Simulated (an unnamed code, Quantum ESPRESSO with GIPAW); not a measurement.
## How far relaxation moves the shieldings of SiO2

Aim: relax the atoms of SiO2 and see how far that moves its NMR shieldings.

The geometry is computed with Quantum ESPRESSO with GIPAW 8.0dev (patched build); DFT, PBEsol, plane-wave PAW (pslibrary 1.0.0 recipes), relaxation.

## 1. The structure

Symmetry: C2, No. 5, monoclinic system. The conventional cell has a = 8.515 Å, b = 4.917 Å, c = 5.407 Å, α = 90.00°, β = 90.00°, γ = 90.00°. Nearest to Si lie 4 O at 1.60 to 1.62 Å. Nearest to Si lie 4 O at 1.61 Å. O has 2 Si at 1.61 to 1.62 Å nearest. Nearest to O lie 2 Si at 1.60 to 1.61 Å. Nearest to O lie 2 Si at 1.61 Å. Farther neighbours and most contacts between anions are not listed.

## 2. Relaxing the atoms

The free atoms are relaxed at fixed cell.

File relax.in:

```
&control
  calculation = 'relax'
  prefix = 'x'
  outdir = './tmp/'
  pseudo_dir = './'
  nstep = 50
  forc_conv_thr = 6.0d-04
  etot_conv_thr = 1.0d-05
/
&system
  ibrav = 0
  nat = 9
  ntyp = 2
  ecutwfc = 50
  ecutrho = 330
  nbnd = 24
/
&electrons
  conv_thr = 1.0d-08
  mixing_beta = 0.7
  electron_maxstep = 100
/
&ions
/
ATOMIC_SPECIES
  Si 28.085 Si.pbesol-n-kjpaw_psl.1.0.0-gipaw.UPF
  O 15.999 O.pbesol-n-kjpaw_psl.1.0.0-gipaw.UPF
CELL_PARAMETERS angstrom
  4.25738169 -2.45850134 0.00000000
  4.25738169 2.45850134 0.00000000
  0.00000000 0.00000000 5.40700000
ATOMIC_POSITIONS crystal
  Si 0.00000000 0.52990000 0.83330000
  Si 0.52995000 0.47005000 0.50000000
  Si 0.47010000 0.00000000 0.16670000
  O 0.73210000 0.85400000 0.95070000
  O 0.41390000 0.73290000 0.28530000
  O 0.14600000 0.26790000 0.04930000
  O 0.58630000 0.14640000 0.38070000
  O 0.85360000 0.41370000 0.61930000
  O 0.26710000 0.58610000 0.71470000
K_POINTS automatic
  3 3 3 0 0 0
```

Run with:

```sh
mpirun -np 4 pw.x -nk 4 -in relax.in > relax.out
```

The program printed:

```text
using ibrav=0 with symmetry is DISCOURAGED, use correct ibrav instead

     bravais-lattice index     =            0
     lattice parameter (alat)  =       9.2904  a.u.
     unit-cell volume          =     763.8288 (a.u.)^3
     number of atoms/cell      =            9
     number of atomic types    =            2
     number of electrons       =        48.00
     number of Kohn-Sham states=           24
     kinetic-energy cutoff     =      50.0000  Ry
     charge density cutoff     =     330.0000  Ry
     scf convergence threshold =      1.0E-08
     mixing beta               =       0.7000
     number of iterations used =            8  plain     mixing
     energy convergence thresh.=      1.0E-05
     force convergence thresh. =      6.0E-04
     Exchange-correlation= SLA-PW-PSX-PSC
                           (   1   4  10   8   0   0   0)
     nstep                     =           50

     celldm(1)=   9.290369  celldm(2)=   0.000000  celldm(3)=   0.000000
     celldm(4)=   0.000000  celldm(5)=   0.000000  celldm(6)=   0.000000

     crystal axes: (cart. coord. in units of alat)
               a(1) = (   0.865981  -0.500076   0.000000 )
               a(2) = (   0.865981   0.500076   0.000000 )
               a(3) = (   0.000000   0.000000   1.099822 )

     reciprocal axes: (cart. coord. in units 2 pi/alat)
               b(1) = (  0.577380 -0.999847  0.000000 )
               b(2) = (  0.577380  0.999847 -0.000000 )
               b(3) = ( -0.000000  0.000000  0.909238 )

     PseudoPot. # 1 for Si read from file:
     ./Si.pbesol-n-kjpaw_psl.1.0.0-gipaw.UPF

     PseudoPot. # 2 for O  read from file:
     ./O.pbesol-n-kjpaw_psl.1.0.0-gipaw.UPF

     atomic species   valence    mass     pseudopotential
     Si                4.00    28.08500     Si( 1.00)
     O                 6.00    15.99900     O ( 1.00)

      2 Sym. Ops. (no inversion) found

   Cartesian axes

     site n.     atom                  positions (alat units)
         1        Si     tau(   1) = (   0.4588835   0.2649905   0.9164814  )
         2        Si     tau(   2) = (   0.8659813  -0.0299546   0.5499109  )
         3        Si     tau(   3) = (   0.4070978  -0.2350859   0.1833403  )
         4        O      tau(   4) = (   1.3735329   0.0609593   1.0456005  )
         5        O      tau(   5) = (   0.9931073   0.1595244   0.3137791  )
         6        O      tau(   6) = (   0.3584297   0.0609593   0.0542212  )
         7        O      tau(   7) = (   0.6345045  -0.2199836   0.4187021  )
         8        O      tau(   8) = (   1.0974581  -0.2199836   0.6811196  )
         9        O      tau(   9) = (   0.7388552   0.1595244   0.7860426  )

     number of k points=    10
                       cart. coord. in units 2pi/alat
        k(    1) = (   0.0000000   0.0000000   0.0000000), wk =   0.0740741
        k(    2) = (   0.0000000   0.0000000   0.3030794), wk =   0.1481481
        k(    3) = (   0.1924599   0.3332824   0.0000000), wk =   0.2962963
        k(    4) = (   0.1924599   0.3332824   0.3030794), wk =   0.2962963
        k(    5) = (   0.3849198  -0.0000000   0.0000000), wk =   0.1481481
        k(    6) = (   0.3849198  -0.0000000   0.3030794), wk =   0.1481481
        k(    7) = (   0.0000000  -0.6665648   0.0000000), wk =   0.1481481
        k(    8) = (   0.0000000  -0.6665648   0.3030794), wk =   0.2962963
        k(    9) = (  -0.1924599  -0.3332824   0.3030794), wk =   0.2962963
        k(   10) = (  -0.3849198   0.0000000   0.3030794), wk =   0.1481481

     Dense  grid:    77211 G-vectors     FFT dimensions: (  54,  54,  60)

     Smooth grid:    36429 G-vectors     FFT dimensions: (  45,  45,  45)

     Check: negative core charge=   -0.000003

     Initial potential from superposition of free atoms

     starting charge      47.9984, renormalised to      48.0000
     Starting wfcs are   36 randomized atomic wfcs

     Self-consistent Calculation

     iteration #  1     ecut=    50.00 Ry     beta= 0.70
     Davidson diagonalization with overlap
     ethr =  1.00E-02,  avg # of iterations =  2.0

     total energy              =    -382.88282032 Ry
     estimated scf accuracy    <       2.80742389 Ry

     iteration #  2     ecut=    50.00 Ry     beta= 0.70
     Davidson diagonalization with overlap
     ethr =  5.85E-03,  avg # of iterations =  6.3

     total energy              =    -384.66409905 Ry
     estimated scf accuracy    <       1.15125844 Ry

     iteration #  3     ecut=    50.00 Ry     beta= 0.70
     Davidson diagonalization with overlap
     ethr =  2.40E-03,  avg # of iterations =  2.2

     total energy              =    -384.61573870 Ry
     estimated scf accuracy    <       0.31245744 Ry

     iteration #  4     ecut=    50.00 Ry     beta= 0.70
     Davidson diagonalization with overlap
     ethr =  6.51E-04,  avg # of iterations =  6.0

     total energy              =    -384.84586729 Ry
     estimated scf accuracy    <       0.08208873 Ry

     iteration #  5     ecut=    50.00 Ry     beta= 0.70
     Davidson diagonalization with overlap
     ethr =  1.71E-04,  avg # of iterations =  4.6

     total energy              =    -384.88363966 Ry
     estimated scf accuracy    <       0.01545642 Ry

     iteration #  6     ecut=    50.00 Ry     beta= 0.70
     Davidson diagonalization with overlap
[...]
Diagonalizing with lowered threshold

[...]
End of self-consistent calculation
     [one-electron energies left out]

!    total energy              =    -384.88977906 Ry
     total all-electron energy =     -2638.210011 Ry
[...]
The total energy is the sum of the following terms:
     one-electron contribution =     -98.84652680 Ry
     hartree contribution      =      76.54203464 Ry
     xc contribution           =     -63.59377165 Ry
     ewald contribution        =    -140.30739427 Ry
     one-center paw contrib.   =    -158.68412098 Ry

     convergence has been achieved in   6 iterations

     Forces acting on atoms (cartesian axes, Ry/au):

[...]
Total force =     0.002076     Total SCF correction =     0.000025
     Energy error            =      1.1E-05 Ry
     Gradient error          =      8.4E-04 Ry/Bohr

     number of scf cycles    =  10
     number of bfgs steps    =   9

     energy             old  =    -384.8897682647 Ry
     energy             new  =    -384.8897790560 Ry

     CASE: energy            _new < energy            _old

     new trust radius        =       0.0021248361 bohr
     new conv_thr            =       0.0000000001 Ry

ATOMIC_POSITIONS (crystal)
[...]
XML data file
     NEW-OLD atomic charge density approx. for the potential

     Check: negative core charge=   -0.000003

     Self-consistent Calculation

[...]
Threshold (ethr) on eigenvalues was too large:
     Diagonalizing with lowered threshold

[...]
End of self-consistent calculation
     [one-electron energies left out]

!    total energy              =    -384.88978484 Ry
     total all-electron energy =     -2638.210017 Ry
[...]
The total energy is the sum of the following terms:
     one-electron contribution =     -98.85227622 Ry
     hartree contribution      =      76.54500661 Ry
     xc contribution           =     -63.59359616 Ry
     ewald contribution        =    -140.30478363 Ry
     one-center paw contrib.   =    -158.68413543 Ry

     convergence has been achieved in   6 iterations

     Forces acting on atoms (cartesian axes, Ry/au):

[...]
Total force =     0.001575     Total SCF correction =     0.000008
     Energy error            =      5.8E-06 Ry
     Gradient error          =      6.9E-04 Ry/Bohr

     number of scf cycles    =  11
     number of bfgs steps    =  10

     energy             old  =    -384.8897790560 Ry
     energy             new  =    -384.8897848372 Ry

     CASE: energy            _new < energy            _old

     new trust radius        =       0.0014463823 bohr
     new conv_thr            =            1.0E-10 Ry

ATOMIC_POSITIONS (crystal)
[...]
XML data file
     NEW-OLD atomic charge density approx. for the potential

     Check: negative core charge=   -0.000003

     Self-consistent Calculation

[...]
Threshold (ethr) on eigenvalues was too large:
     Diagonalizing with lowered threshold

[...]
total energy              =    -384.88978660 Ry
[...]
iteration #  2     ecut=    50.00 Ry     beta= 0.70
     Davidson diagonalization with overlap
     ethr =  3.54E-09,  avg # of iterations =  2.0

     total energy              =    -384.88978684 Ry
     estimated scf accuracy    <       0.00000004 Ry

     iteration #  3     ecut=    50.00 Ry     beta= 0.70
     Davidson diagonalization with overlap
     ethr =  9.12E-11,  avg # of iterations =  9.3

     total energy              =    -384.88978694 Ry
     estimated scf accuracy    <       0.00000006 Ry

     iteration #  4     ecut=    50.00 Ry     beta= 0.70
     Davidson diagonalization with overlap
     ethr =  9.12E-11,  avg # of iterations =  2.2

     total energy              =    -384.88978695 Ry
     estimated scf accuracy    <          1.6E-09 Ry

     iteration #  5     ecut=    50.00 Ry     beta= 0.70
     Davidson diagonalization with overlap
     ethr =  3.32E-12,  avg # of iterations = 10.4

     total energy              =    -384.88978696 Ry
     estimated scf accuracy    <          3.6E-09 Ry

     iteration #  6     ecut=    50.00 Ry     beta= 0.70
     Davidson diagonalization with overlap
     ethr =  3.32E-12,  avg # of iterations =  5.0

     End of self-consistent calculation
     [one-electron energies left out]

!    total energy              =    -384.88978696 Ry
     total all-electron energy =     -2638.210019 Ry
     estimated scf accuracy    <          6.0E-11 Ry

     The total energy is the sum of the following terms:
     one-electron contribution =     -98.82794181 Ry
     hartree contribution      =      76.53317137 Ry
     xc contribution           =     -63.59235690 Ry
     ewald contribution        =    -140.31855530 Ry
     one-center paw contrib.   =    -158.68410432 Ry

     convergence has been achieved in   6 iterations

     Forces acting on atoms (cartesian axes, Ry/au):

[...]
atom    5 type  2   force =     0.00000001    0.00015175   -0.00016791
     atom    6 type  2   force =    -0.00019518   -0.00017105    0.00008180
     atom    7 type  2   force =    -0.00013015   -0.00010776   -0.00001735
     atom    8 type  2   force =     0.00013015   -0.00010776    0.00001735
     atom    9 type  2   force =    -0.00000001    0.00015175    0.00016791

     Total force =     0.000665     Total SCF correction =     0.000017
     Energy error            =      2.1E-06 Ry
     Gradient error          =      2.3E-04 Ry/Bohr

     bfgs converged in  12 scf cycles and  11 bfgs steps
     (criteria: energy <  1.0E-05 Ry, force <  6.0E-04 Ry/Bohr)

     End of BFGS Geometry Optimization

     Final energy             =    -384.8897869591 Ry

     File ./tmp/x.bfgs deleted, as requested
Begin final coordinates

ATOMIC_POSITIONS (crystal)
[...]
O                0.4112700798        0.7273589061        0.2809808613
O                0.1382479278        0.2732676739        0.0527576376
O                0.5889813544        0.1384982417        0.3856083286
O                0.8615017583        0.4110186456        0.6143916714
O                0.2726410939        0.5887299202        0.7190191387
End final coordinates

     XML data file, charge density, pseudopotentials, collected wavefunctions

   JOB DONE.
```

Run time: 4.1 min. Hardware: 4 MPI ranks of Arm Neoverse V1, shared host; peak memory 0.66 GiB.

The steps of the relaxation:

```tsv
step	energy less that of the first step (eV)	largest force (eV/Å)
1	0.0000	0.3354
2	-0.0083	0.2617
3	-0.0180	0.1866
4	-0.0232	0.1017
5	-0.0243	0.0862
6	-0.0257	0.0983
7	-0.0273	0.0818
8	-0.0286	0.0411
9	-0.0288	0.0272
10	-0.0290	0.0234
11	-0.0291	0.0223
12	-0.0291	0.0070
```

The atoms that moved most (Å):

```tsv
atom	dx	dy	dz	length
O7	-0.022	-0.026	0.027	0.043
O8	0.022	-0.026	-0.027	0.043
O9	0.035	-0.007	0.023	0.043
O5	-0.035	-0.007	-0.023	0.043
O4	0.010	0.032	-0.019	0.039
O6	-0.010	0.032	0.019	0.039
Si3	-0.014	0.009	-0.001	0.016
Si1	0.014	0.009	0.001	0.016
```

The relaxed structure:

```cif
data_structure
_symmetry_space_group_name_H-M 'P 1'
_symmetry_Int_Tables_number 1
_cell_length_a 4.9163
_cell_length_b 4.9163
_cell_length_c 5.4070
_cell_angle_alpha 90.000
_cell_angle_beta 90.000
_cell_angle_gamma 60.010
_cell_volume 113.19
loop_
_atom_site_label
_atom_site_type_symbol
_atom_site_fract_x
_atom_site_fract_y
_atom_site_fract_z
_atom_site_occupancy
Si1 Si 0.99982 0.53330 0.83339 1
Si2 Si 0.53316 0.46684 0.50000 1
Si3 Si 0.46670 0.00018 0.16661 1
O4 O 0.72673 0.86175 0.94724 1
O5 O 0.41127 0.72736 0.28098 1
O6 O 0.13825 0.27327 0.05276 1
O7 O 0.58898 0.13850 0.38561 1
O8 O 0.86150 0.41102 0.61439 1
O9 O 0.27264 0.58873 0.71902 1
```

The relaxation ends 3.2 meV an atom lower, with a largest force of 0.0070 eV/Å.

## 3. Shieldings on the relaxed structure

The current that a uniform magnetic field induces gives the shielding at each nucleus.

pw.x and gipaw.x (a patched development version of Quantum ESPRESSO), PBEsol, 55 Ry, mesh 4×4×3.

File nmr.in:

```
&inputgipaw
  job = 'nmr'
  prefix = 'x'
  tmp_dir = './tmp/'
  restart_mode = 'from_scratch'
  verbosity = 'low'
  q_gipaw = 0.01
  spline_ps = .true.
  conv_threshold = 1.0d-11
  use_nmr_macroscopic_shape = .false.
  pawproj(1) = .true.
  pawproj(2) = .true.
/
```

Run with:

```sh
mpirun -np 4 gipaw.x -in nmr.in > nmr.out
```

The program printed:

```text
[banner, memory and clock lines left out]
[a note of our patched build left out]

     Parallelizing q-star over 1 images

     IMPORTANT: XC functional enforced from input :
     Exchange-correlation= PBESOL
                           (   1   4  10   8   0   0   0)
     Any further DFT definition will be discarded
     Please, verify this is what you really want

     Check: negative core charge=   -0.000003
[...]
alpha_pv=     38.5510 eV

     spline_ps is .false., expect some extrapolation errors

     q-space interpolation up to    66.00 Rydberg

     GIPAW job: nmr
     NMR macroscopic correction: no
[...]
Computing the magnetic susceptibility     isolve=0    ethr=  0.1000E-10
     Starting from scratch
     k-point #    1 of    17      pool #  1    cpu time:       1.1
[...]
End of magnetic susceptibility calculation

     f-sum rule (1st term):
           -45.2244         -0.0000          0.0000
            -0.0000        -45.2246         -0.0000
             0.0000         -0.0000        -45.2267

[...]
Si      1    anisotropy:     -5.74    eta:    0.5371
[...]
Atom  2  Si  pos: (  0.865981 -0.033169  0.549911)  Total sigma:         425.39
[...]
Si      2    anisotropy:     -5.80    eta:    0.5513
[...]
Atom  3  Si  pos: (  0.404310 -0.233291  0.183237)  Total sigma:         425.35
[...]
Atom  4  O   pos: (  1.375598  0.067520  1.041798)  Total sigma:         201.37
[...]
O       4    anisotropy:     71.96    eta:    0.1389
[...]
Atom  5  O   pos: (  0.986031  0.158069  0.309029)  Total sigma:         201.38
[...]
O       5    anisotropy:     72.04    eta:    0.1363
[...]
Atom  6  O   pos: (  0.356365  0.067520  0.058024)  Total sigma:         201.37
[...]
Atom  7  O   pos: (  0.629984 -0.225276  0.424100)  Total sigma:         201.33
[...]
O       7    anisotropy:     71.94    eta:    0.1381
[...]
Atom  8  O   pos: (  1.101979 -0.225276  0.675721)  Total sigma:         201.33
[...]
Atom  9  O   pos: (  0.745931  0.158069  0.790793)  Total sigma:         201.38
[...]
```

It took 6.9 min on 4 MPI ranks; peak memory 0.41 GiB; 28 min of CPU time.

Before and after:

```tsv
site	atom no.	mean bond before (Å)	after (Å)	σ_iso before (ppm)	after (ppm)
Si(1)	1	1.609	1.621	427.5	425.4
Si(2)	2	1.611	1.621	427.8	425.4
O(1)	4	1.611	1.621	204.7	201.4
O(2)	5	1.609	1.621	205.0	201.4
O(3)	7	1.609	1.621	205.0	201.3
```

## 4. Results

```
σ_iso of Si(1) : 425.4 ppm
σ_iso of Si(2) : 425.4 ppm
σ_iso of O(1)  : 201.4 ppm
σ_iso of O(2)  : 201.4 ppm
σ_iso of O(3)  : 201.3 ppm
```

The largest change of shielding is -3.7 ppm, on O(3). The largest move of an atom is 0.043 Å in the cell's frame. In PBE checks against another PAW code, field gradients made this way came out (cores as stored) 4 to 9 % larger on O (three silicas and corundum) and 6 % smaller on Al (corundum alone). This build of gipaw.x prints that it is not audited and that its numbers are no references by themselves. The session's other runs are not shown; 0 of its 14 runs failed.

[Banner, clock, file and message-heading lines were taken out of the pw.x and gipaw.x logs.]

[Logs are printed without paths, hosts, clocks, repeated set-up lines and the standing remarks that a program may print on its own settings, such as how far it seeks lower states.]

[Hosts, paths, dates, database ids (printed as entryN), source tags and the programs' standing remarks are cut or masked in the printed files.]
